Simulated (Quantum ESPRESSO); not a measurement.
# LiH (Fm-3m): functionals and potentials for phonons, part 2 of 6

Wanted: the same phonon run on LiH (Fm-3m) at several levels.

Quantum ESPRESSO 7.5; DFT LDA, scalar-relativistic, plane waves, PseudoDojo norm-conserving pseudopotentials.

So far. Step 2 (A first look): A gap of 2.7 eV opens on this mesh, so the crystal is taken as an insulator; the start stands at -4.1 GPa. Step 4 (Self-consistent run for the response): The cell stands at -0.044 GPa, close enough for phonons.

The database entry behind the starting cell differs from later determinations by our own check (the deuteride, about 0.2 % short), so it need not match the best structure at ambient conditions.

**5. Zone-centre response**

At q = 0 one unit cell holds all displacements; symmetry groups them into irreducible representations that are solved one by one. The response to a field gives ε∞ and the Born charges, which polar modes need.

File ph.in:

```
phonons
 &inputph
    prefix='x',
    outdir='./tmp',
    fildyn='g.dyn',
    tr2_ph=1.0d-18,
    epsil=.true.,
 /
0.000000000000 0.000000000000 0.000000000000
```

On the command line:

```
$ OMP_NUM_THREADS=1 mpirun -n 4 ph.x -nk 4 -in ph.in > ph.out
```

What it wrote:

```text
[banners, grids, parts of the stress and lines that vanish by symmetry left out]
[banner, memory and clock lines left out]
Program PHONON v.7.5

     ./tmp/x.save/

     IMPORTANT: XC functional enforced from input :
     Exchange-correlation= PW
                           (   1   4   0   0   0   0   0)
     Any further DFT definition will be discarded
     Please, verify this is what you really want

     G-vector sticks info

     Reading collected, re-writing distributed wavefunctions in ./tmp/

     Number and degeneracy of irreps per q-point
       N         xq(1)         xq(2)         xq(3)   N irreps
       1   0.000000000   0.000000000   0.000000000       2
        3   3

     Calculation of q =    0.0000000   0.0000000   0.0000000

     phonons

     bravais-lattice index     =            0
     lattice parameter (alat)  =       5.2238  a.u.
     unit-cell volume          =     100.7952 (a.u.)^3
     number of atoms/cell      =            2
     number of atomic types    =            2
     kinetic-energy cut-off    =      74.0000  Ry
     charge density cut-off    =     296.0000  Ry
     convergence threshold     =      1.0E-18
     beta                      =       0.7000
     number of iterations used =            4
     Exchange-correlation= PW
                           (   1   4   0   0   0   0   0)

     celldm(1)=    5.22378  celldm(2)=    0.00000  celldm(3)=    0.00000
     celldm(4)=    0.00000  celldm(5)=    0.00000  celldm(6)=    0.00000

     crystal axes: (cart. coord. in units of alat)
               a(1) = ( -0.7071  0.0000  0.7071 )
               a(2) = (  0.0000  0.7071  0.7071 )
               a(3) = ( -0.7071  0.7071  0.0000 )

     reciprocal axes: (cart. coord. in units 2 pi/alat)
               b(1) = ( -0.7071 -0.7071  0.7071 )
               b(2) = (  0.7071  0.7071  0.7071 )
               b(3) = ( -0.7071  0.7071 -0.7071 )

     Atoms inside the unit cell:

     Cartesian axes

     site n.  atom      mass           positions (alat units)
        1  Li      6.9400   tau(    1) = (    0.00000    0.00000    0.00000  )
        2  H       1.0080   tau(    2) = (   -0.70711    0.70711    0.70711  )

     Computing dynamical matrix for
                    q = (   0.0000000   0.0000000   0.0000000 )

     49 Sym.Ops. (with q -> -q+G )

     G cutoff =  204.5982  (   8657 G-vectors)     FFT grid: ( 30, 30, 30)
     number of k points=    72
                       cart. coord. in units 2pi/alat
        k(    1) = (   0.0000000   0.0000000   0.0000000), wk =   0.0011574
        k(    2) = (  -0.0589256   0.0589256  -0.0589256), wk =   0.0092593
        k(    3) = (  -0.1178511   0.1178511  -0.1178511), wk =   0.0092593
        [... further k-points left out ...]

     PseudoPot. # 1 for Li read from file:
     ./pseudo/Li.upf
     Pseudo is Norm-conserving, Zval =  3.0
     Using radial grid of 1944 points,  4 beta functions with:
                l(1) =   0
                l(2) =   0
                l(3) =   1
                l(4) =   1

     PseudoPot. # 2 for H  read from file:
     ./pseudo/H.upf
     Pseudo is Norm-conserving, Zval =  1.0
     Using radial grid of 1180 points,  3 beta functions with:
                l(1) =   0
                l(2) =   0
                l(3) =   1

     Mode symmetry, O_h (m-3m)  point group:

     Electric field:
     Dielectric constant
     Born effective charges as d Force / d E

     Atomic displacements:
     There are    2 irreducible representations

     Representation     1      3 modes -  To be done

     Representation     2      3 modes -  To be done

     Alpha used in Ewald sum =   2.8000

     Electric Fields Calculation

      iter #   1   av.it.:   4.6
      thresh= 1.000E-02 alpha_mix =  0.700 |ddv_scf|^2 =  2.601E-08

      iter #   2   av.it.:   7.5
      thresh= 1.613E-05 alpha_mix =  0.700 |ddv_scf|^2 =  1.239E-09

      iter #   3   av.it.:   7.6
      thresh= 3.520E-06 alpha_mix =  0.700 |ddv_scf|^2 =  9.124E-12

      iter #   4   av.it.:   7.5
      thresh= 3.021E-07 alpha_mix =  0.700 |ddv_scf|^2 =  1.835E-14

      iter #   5   av.it.:   8.0
      thresh= 1.354E-08 alpha_mix =  0.700 |ddv_scf|^2 =  2.596E-17

      iter #   6   av.it.:   8.0
      thresh= 5.095E-10 alpha_mix =  0.700 |ddv_scf|^2 =  3.760E-19

     End of electric fields calculation

          Dielectric constant in cartesian axis

          (       5.009623249      -0.000000000      -0.000000000 )
          (      -0.000000000       5.009623249       0.000000000 )
          (      -0.000000000       0.000000000       5.009623249 )

          Effective charges (d Force / dE) in cartesian axis without acoustic sum rule applied (asr)

           atom    1  Li    Mean Z*:        1.02671
      Ex  (        1.02671        0.00000        0.00000 )
      Ey  (        0.00000        1.02671       -0.00000 )
      Ez  (        0.00000       -0.00000        1.02671 )
           atom    2  H     Mean Z*:       -1.02746
      Ex  (       -1.02746       -0.00000        0.00000 )
      Ey  (        0.00000       -1.02746        0.00000 )
      Ez  (        0.00000       -0.00000       -1.02746 )

          Effective charges Sum: Mean:       -0.00075
             -0.00075        0.00000        0.00000
              0.00000       -0.00075       -0.00000
              0.00000       -0.00000       -0.00075

          Effective charges (d Force / dE) in cartesian axis with asr applied:
           atom    1  Li    Mean Z*:        1.02709
      E*x (        1.02709        0.00000       -0.00000 )
      E*y (        0.00000        1.02709       -0.00000 )
      E*z (       -0.00000       -0.00000        1.02709 )
           atom    2  H     Mean Z*:       -1.02709
      E*x (       -1.02709       -0.00000        0.00000 )
      E*y (       -0.00000       -1.02709        0.00000 )
      E*z (        0.00000        0.00000       -1.02709 )

     Representation #   1 modes #   1   2   3

     Self-consistent Calculation

      iter #   1   av.it.:   4.1
      thresh= 1.000E-02 alpha_mix =  0.700 |ddv_scf|^2 =  7.709E-09

      iter #   2   av.it.:   7.9
      thresh= 8.780E-06 alpha_mix =  0.700 |ddv_scf|^2 =  3.175E-10

      iter #   3   av.it.:   8.0
      thresh= 1.782E-06 alpha_mix =  0.700 |ddv_scf|^2 =  6.377E-13

      iter #   4   av.it.:   8.1
      thresh= 7.986E-08 alpha_mix =  0.700 |ddv_scf|^2 =  3.386E-15

      iter #   5   av.it.:   8.1
      thresh= 5.819E-09 alpha_mix =  0.700 |ddv_scf|^2 =  2.462E-17

      iter #   6   av.it.:   8.0
      thresh= 4.962E-10 alpha_mix =  0.700 |ddv_scf|^2 =  2.166E-19

     End of self-consistent calculation

     Convergence has been achieved

     Representation #   2 modes #   4   5   6

     Self-consistent Calculation

      iter #   1   av.it.:   5.5
      thresh= 1.000E-02 alpha_mix =  0.700 |ddv_scf|^2 =  3.177E-07

      iter #   2   av.it.:   8.2
      thresh= 5.636E-05 alpha_mix =  0.700 |ddv_scf|^2 =  1.215E-08

      iter #   3   av.it.:   8.3
      thresh= 1.102E-05 alpha_mix =  0.700 |ddv_scf|^2 =  1.709E-11

      iter #   4   av.it.:   8.0
      thresh= 4.133E-07 alpha_mix =  0.700 |ddv_scf|^2 =  8.264E-14

      iter #   5   av.it.:   8.1
      thresh= 2.875E-08 alpha_mix =  0.700 |ddv_scf|^2 =  9.220E-16

      iter #   6   av.it.:   8.2
      thresh= 3.036E-09 alpha_mix =  0.700 |ddv_scf|^2 =  2.399E-18

      iter #   7   av.it.:   7.6
      thresh= 1.549E-10 alpha_mix =  0.700 |ddv_scf|^2 =  3.457E-22

     End of self-consistent calculation

     Convergence has been achieved

     Number of q in the star =    1
     List of q in the star:
          1   0.000000000   0.000000000   0.000000000

          Dielectric constant in cartesian axis

          (       5.009623249      -0.000000000      -0.000000000 )
          (      -0.000000000       5.009623249       0.000000000 )
          (      -0.000000000       0.000000000       5.009623249 )

          Effective charges (d Force / dE) in cartesian axis without acoustic sum rule applied (asr)

           atom    1  Li    Mean Z*:        1.02671
      Ex  (        1.02671        0.00000        0.00000 )
      Ey  (        0.00000        1.02671       -0.00000 )
      Ez  (        0.00000       -0.00000        1.02671 )
           atom    2  H     Mean Z*:       -1.02746
      Ex  (       -1.02746       -0.00000        0.00000 )
      Ey  (        0.00000       -1.02746        0.00000 )
      Ez  (        0.00000       -0.00000       -1.02746 )

          Effective charges Sum: Mean:       -0.00075
             -0.00075        0.00000        0.00000
              0.00000       -0.00075       -0.00000
              0.00000       -0.00000       -0.00075

          Effective charges (d Force / dE) in cartesian axis with asr applied:
           atom    1  Li    Mean Z*:        1.02709
      E*x (        1.02709        0.00000       -0.00000 )
      E*y (        0.00000        1.02709       -0.00000 )
      E*z (       -0.00000       -0.00000        1.02709 )
           atom    2  H     Mean Z*:       -1.02709
      E*x (       -1.02709       -0.00000        0.00000 )
      E*y (       -0.00000       -1.02709        0.00000 )
      E*z (        0.00000        0.00000       -1.02709 )

     Diagonalizing the dynamical matrix

     q = (    0.000000000   0.000000000   0.000000000 )

 **************************************************************************
     freq (    1) =       0.038513 [THz] =       1.284655 [cm-1]
     freq (    2) =       0.038513 [THz] =       1.284655 [cm-1]
     freq (    3) =       0.038513 [THz] =       1.284655 [cm-1]
     freq (    4) =      19.411045 [THz] =     647.482757 [cm-1]
     freq (    5) =      19.411045 [THz] =     647.482757 [cm-1]
     freq (    6) =      19.411045 [THz] =     647.482757 [cm-1]
 **************************************************************************

     Mode symmetry, O_h (m-3m)  point group:

     freq (   1-   3) =          1.3  [cm-1]   --> T_1u G_15  G_4- I
     freq (   4-   6) =        647.5  [cm-1]   --> T_1u G_15  G_4- I
```

It took 10 s on 4 MPI ranks of Arm Neoverse V2, shared host.

Numbers from this step:

```
miss of the charge sum rule                                       : 7.50e-4 e
largest acoustic frequency at the zone centre before the sum rule : 1.28 cm⁻¹
highest optical zone-centre mode (no LO-TO term)                  : 647.5 cm⁻¹
lowest optical zone-centre mode                                   : 647.5 cm⁻¹
mean high-frequency dielectric constant                           : 5.010
largest Born charge in size (third of the trace)                  : 1.028 e
```

Born charge (rows field, columns displacement), before the sum rule (e), principal values of the symmetric part by kind of site:

| atom | atoms with these values | low | middle | high | mean |
| --- | --- | --- | --- | --- | --- |
| Li1 | 1 | 1.03 | 1.03 | 1.03 | 1.03 |
| H2 | 1 | -1.03 | -1.03 | -1.03 | -1.03 |

In full for H2:

```
-1.03  0.00  0.00
 0.00 -1.03  0.00
 0.00  0.00 -1.03
```

High-frequency dielectric tensor:

```
5.01 0.00 0.00
0.00 5.01 0.00
0.00 0.00 5.01
```

The acoustic modes at Γ come out as far as 1.3 cm⁻¹ from zero, where they should vanish, a small numerical error; the Born charges miss their sum rule by 7.5e-4 e, which is good.

**6. Zone-centre analysis**

A rigid shift of the crystal must cost nothing, but grids and finite bases break this; the acoustic sum rule is imposed before the matrix is diagonalised again. With Born charges the intensities follow, and the static dielectric tensor.

File dynmat.in:

```
 &input
    fildyn='g.dyn',
    asr='simple',
    fileig='dynmat.eig',
    lperm=.true.,
 /
```

On the command line:

```
$ dynmat.x -in dynmat.in > dynmat.out
```

What it wrote:

```text
[banner, memory and clock lines left out]
Program DYNMAT v.7.5

     Reading Dynamical Matrix from file g.dyn
     ...Force constants read
     ...epsilon and Z* read
     A direction for q was not specified:TO-LO splitting will be absent

     Polarizability (A^3 units)
     multiply by 0.427983 for Clausius-Mossotti correction
         4.765813   -0.000000   -0.000000
        -0.000000    4.765813    0.000000
        -0.000000    0.000000    4.765813

     IR activities are in (D/A)^2/amu units

# mode   [cm-1]    [THz]      IR
    1     -0.00   -0.0000    0.0000
    2     -0.00   -0.0000    0.0000
    3      0.00    0.0000    0.0000
    4    647.49   19.4112   27.6517
    5    647.49   19.4112   27.6517
    6    647.49   19.4112   27.6517

Electronic dielectric permittivity tensor (relative, adimensional)
         5.009623   -0.000000   -0.000000
        -0.000000    5.009623    0.000000
        -0.000000    0.000000    5.009623

 ... with zone-center polar mode contributions
        14.427800   -0.000000   -0.000000
        -0.000000   14.427800   -0.000000
        -0.000000   -0.000000   14.427800
```

The job ended after 0.45 s (1 thread).

This step gave:

| Item | Value |
| --- | --- |
| mean static dielectric constant | 14.43 |

Unit eigenvectors of the mass-weighted matrix after the sum rule; no LO-TO term. Modes at Γ, with each element's share of the kinetic energy:

| mode | frequency (cm⁻¹) | symmetry | Li % | H % |
| --- | --- | --- | --- | --- |
| 1 | 0.0 | acoustic | 87 | 13 |
| 2 | 0.0 | acoustic | 87 | 13 |
| 3 | 0.0 | acoustic | 87 | 13 |
| 4 | 647.5 | T1u | 13 | 87 |
| 5 | 647.5 | T1u | 13 | 87 |
| 6 | 647.5 | T1u | 13 | 87 |

Displacements in mode 4 (647.5 cm⁻¹), the largest set to 1:
```
Li1  0.00 -0.15  0.00
H2   0.00  1.00  0.00
```

Degenerate modes summed, no LO-TO term. Infrared lines, with heights relative to the strongest:

| position (cm⁻¹) | lines merged | label | IR intensity, relative |
| --- | --- | --- | --- |
| 647 | 3 | T1u | 100 |

Static dielectric tensor (ions relaxed, fixed cell):

```
14.43  0.00  0.00
 0.00 14.43  0.00
 0.00  0.00 14.43
```

The rule moves no optical mode by more than 0.1 cm⁻¹.

**7. The LO-TO splitting (1 0 0)**

A longitudinal polar mode sets up a macroscopic field that stiffens it; the term hangs on the direction from which q goes to zero.

File dynmat.in:

```
 &input
    fildyn='g.dyn',
    asr='simple',
    fileig='dynmat.eig',
    q(1)=1.0,
    q(2)=0.0,
    q(3)=0.0,
 /
```

On the command line:

```
$ dynmat.x -in dynmat.in > dynmat.out
```

What it wrote:

```text
[banner, memory and clock lines left out]
Program DYNMAT v.7.5

     Reading Dynamical Matrix from file g.dyn
     ...Force constants read
     ...epsilon and Z* read

     Polarizability (A^3 units)
     multiply by 0.427983 for Clausius-Mossotti correction
         4.765813   -0.000000   -0.000000
        -0.000000    4.765813    0.000000
        -0.000000    0.000000    4.765813

     IR activities are in (D/A)^2/amu units

# mode   [cm-1]    [THz]      IR
    1     -0.00   -0.0000    0.0000
    2     -0.00   -0.0000    0.0000
    3      0.00    0.0000    0.0000
    4    647.49   19.4112   27.6517
    5    647.49   19.4112   27.6517
    6   1098.83   32.9421   27.6517
```

Elapsed: 0.45 s, on 1 thread.

Numbers from this step:

- highest mode moved by the LO-TO term: 1099 cm⁻¹

Zone-centre frequencies as printed; negative means imaginary. Modes:

| mode | frequency (cm⁻¹) |
| --- | --- |
| 1 | 0 |
| 2 | 0 |
| 3 | 0 |
| 4 | 647.5 |
| 5 | 647.5 |
| 6 | 1099 |

The field moves one mode, from 648 to 1099 cm⁻¹; the others stay.

**8. Relaxing the cell and atoms, PBE, PseudoDojo NC**

Each level has its own equilibrium cell, and frequencies belong to that cell.

The potential files change with the level, under the same file names as before.

This step: DFT PBE, scalar-relativistic, plane waves, PseudoDojo norm-conserving pseudopotentials (Quantum ESPRESSO 7.5).

File relax.in:

```
 &control
    calculation='vc-relax',
    prefix='x',
    outdir='./tmp',
    pseudo_dir='./pseudo',
    tprnfor=.true.,
    tstress=.true.,
    forc_conv_thr=2.0d-05,
    etot_conv_thr=1.0d-07,
    nstep=40,
 /
 &system
    ibrav=0,
    nat=2,
    ntyp=2,
    ecutwfc=89,
    occupations='fixed',
    nbnd=4,
 /
 &electrons
    conv_thr=1.0d-11,
    mixing_beta=0.7,
    electron_maxstep=100,
 /
 &ions
 /
 &cell
    press_conv_thr=0.2,
 /
ATOMIC_SPECIES
 Li      6.9400  Li.upf
 H       1.0080  H.upf
CELL_PARAMETERS angstrom
    -1.954659371    0.000000000    1.954659371
     0.000000000    1.954659371    1.954659371
    -1.954659371    1.954659371    0.000000000
ATOMIC_POSITIONS crystal
 Li     0.000000000   0.000000000   0.000000000
 H      0.500000000   0.500000000   0.500000000
K_POINTS automatic
 12 12 12 0 0 0
```

On the command line:

```
$ OMP_NUM_THREADS=1 mpirun -n 4 pw.x -nk 4 -in relax.in > relax.out
```

What it wrote:

```text
[banners, grids, parts of the stress and lines that vanish by symmetry left out]
[banner, memory and clock lines left out]
Program PWSCF v.7.5

[...]
kinetic-energy cutoff     =      89.0000  Ry
     charge density cutoff     =     356.0000  Ry
     scf convergence threshold =      1.0E-11
[...]
energy convergence thresh.=      1.0E-07
     force convergence thresh. =      2.0E-05
     press convergence thresh. =      2.0E-01
     Exchange-correlation= PBE
                           (   1   4   3   4   0   0   0)
[...]
48 Sym. Ops., with inversion, found
[...]
number of k points=    72
[...]
End of self-consistent calculation
[...]
highest occupied, lowest unoccupied level (ev):     1.0472    3.9758
!    total energy              =     -15.63526611 Ry
[...]
convergence has been achieved in   7 iterations
[...]
kinetic-energy cutoff     =      89.0000  Ry
     charge density cutoff     =     356.0000  Ry
     scf convergence threshold =      1.0E-13
[...]
press convergence thresh. =      2.0E-01
     Exchange-correlation= PBE
                           (   1   4   3   4   0   0   0)
[...]
48 Sym. Ops., with inversion, found
[...]
number of k points=    72
[...]
End of self-consistent calculation
[...]
highest occupied, lowest unoccupied level (ev):     0.6448    3.6326
!    total energy              =     -15.63602515 Ry
[...]
convergence has been achieved in   9 iterations
[...]
atom    1 type  1   force =     0.00000000    0.00000000   -0.00000000
     atom    2 type  2   force =    -0.00000000    0.00000000   -0.00000000
     Total force =     0.000000     Total SCF correction =     0.000000
[...]
total   stress  (Ry/bohr**3)                   (kbar)     P=       -0.00
[...]
XML data file, charge density, pseudopotentials, collected wavefunctions
```

It took 6 s on 4 MPI ranks; 24 s of CPU time.

The steps of the relaxation:

| step | energy less that of the first step (eV) | largest force (eV/Å) | pressure (GPa) | volume (Å³) |
| --- | --- | --- | --- | --- |
| 1 | 0.0000 | 0.0000 | 3.03 | 14.94 |
| 2 | -0.0039 | 0.0000 | 2.34 | 15.17 |
| 3 | -0.0071 | 0.0000 | 1.62 | 15.43 |
| 4 | -0.0098 | 0.0000 | 0.61 | 15.82 |
| 5 | -0.0103 | 0.0000 | 0.03 | 16.07 |
| 6 | -0.0103 | 0.0000 | 0.00 | 16.08 |
| 7 | -0.0103 | 0.0000 | 0.00 | 16.08 |

| conventional cell, symmetrised | before | after | change |
| --- | --- | --- | --- |
| a (Å) | 3.909 | 4.007 | +2.5 % |
| b (Å) | 3.909 | 4.007 | +2.5 % |
| c (Å) | 3.909 | 4.007 | +2.5 % |
| volume (Å³/atom) | 7.47 | 8.04 | +7.7 % |

Final coordinates:

```cif
data_structure
_symmetry_space_group_name_H-M 'P 1'
_symmetry_Int_Tables_number 1
_cell_length_a 2.8332
_cell_length_b 2.8332
_cell_length_c 2.8332
_cell_angle_alpha 60.000
_cell_angle_beta 60.000
_cell_angle_gamma 60.000
_cell_volume 16.08
loop_
_atom_site_label
_atom_site_type_symbol
_atom_site_fract_x
_atom_site_fract_y
_atom_site_fract_z
_atom_site_occupancy
Li1 Li 0.00000 0.00000 0.00000 1
H2 H 0.50000 0.50000 0.50000 1
```

Read from the output:

- volume per atom: 8.041 Å³
- pressure: 0 GPa
- gap on the k-mesh: 2.988 eV

The volume changes by +7.7 % from the cell with which this run began.

**9. Self-consistent run for the response, PBE, PseudoDojo NC**

File scf.in:

```
 &control
    calculation='scf',
    prefix='x',
    outdir='./tmp',
    pseudo_dir='./pseudo',
    tprnfor=.true.,
    tstress=.true.,
 /
 &system
    ibrav=0,
    nat=2,
    ntyp=2,
    ecutwfc=74.0,
    occupations='fixed',
    nbnd=4,
 /
 &electrons
    conv_thr=1.0d-12,
    mixing_beta=0.7,
    electron_maxstep=100,
 /
ATOMIC_SPECIES
 Li      6.9400  Li.upf
 H       1.0080  H.upf
CELL_PARAMETERS angstrom
    -2.003391476    0.000000000    2.003391476
     0.000000000    2.003391476    2.003391476
    -2.003391476    2.003391476    0.000000000
ATOMIC_POSITIONS crystal
 Li     0.000000000   0.000000000   0.000000000
 H      0.500000000   0.500000000   0.500000000
K_POINTS automatic
 12 12 12 0 0 0
```

On the command line:

```
$ OMP_NUM_THREADS=1 mpirun -n 4 pw.x -nk 4 -in scf.in > scf.out
```

What it wrote:

```text
[banners, grids, parts of the stress and lines that vanish by symmetry left out]
[banner, memory and clock lines left out]
Program PWSCF v.7.5

[...]
kinetic-energy cutoff     =      74.0000  Ry
     charge density cutoff     =     296.0000  Ry
     scf convergence threshold =      1.0E-12
[...]
Exchange-correlation= PBE
                           (   1   4   3   4   0   0   0)
[...]
48 Sym. Ops., with inversion, found
[...]
number of k points=    72
[...]
End of self-consistent calculation
[...]
highest occupied, lowest unoccupied level (ev):     0.6449    3.6327
!    total energy              =     -15.63600179 Ry
[...]
convergence has been achieved in   8 iterations
[...]
atom    1 type  1   force =     0.00000000    0.00000000    0.00000000
     atom    2 type  2   force =     0.00000000    0.00000000    0.00000000
     Total force =     0.000000     Total SCF correction =     0.000000
[...]
total   stress  (Ry/bohr**3)                   (kbar)     P=       -0.34
[...]
XML data file, charge density, pseudopotentials, collected wavefunctions
```

Elapsed: 1.6 s, on 4 MPI ranks.

Numbers from this step:

| Item | Value |
| --- | --- |
| pressure | -0.034 GPa |

[end of part 2 of 6]

[Host names and launcher messages were left out of these logs when they were recorded.]

[Logs are printed without paths, hosts, clocks, repeated set-up lines and the standing remarks that a program may print on its own settings, such as how far it seeks lower states.]

[Hosts, paths, dates, database ids (printed as entryN), source tags and the programs' standing remarks are cut or masked in the printed files.]
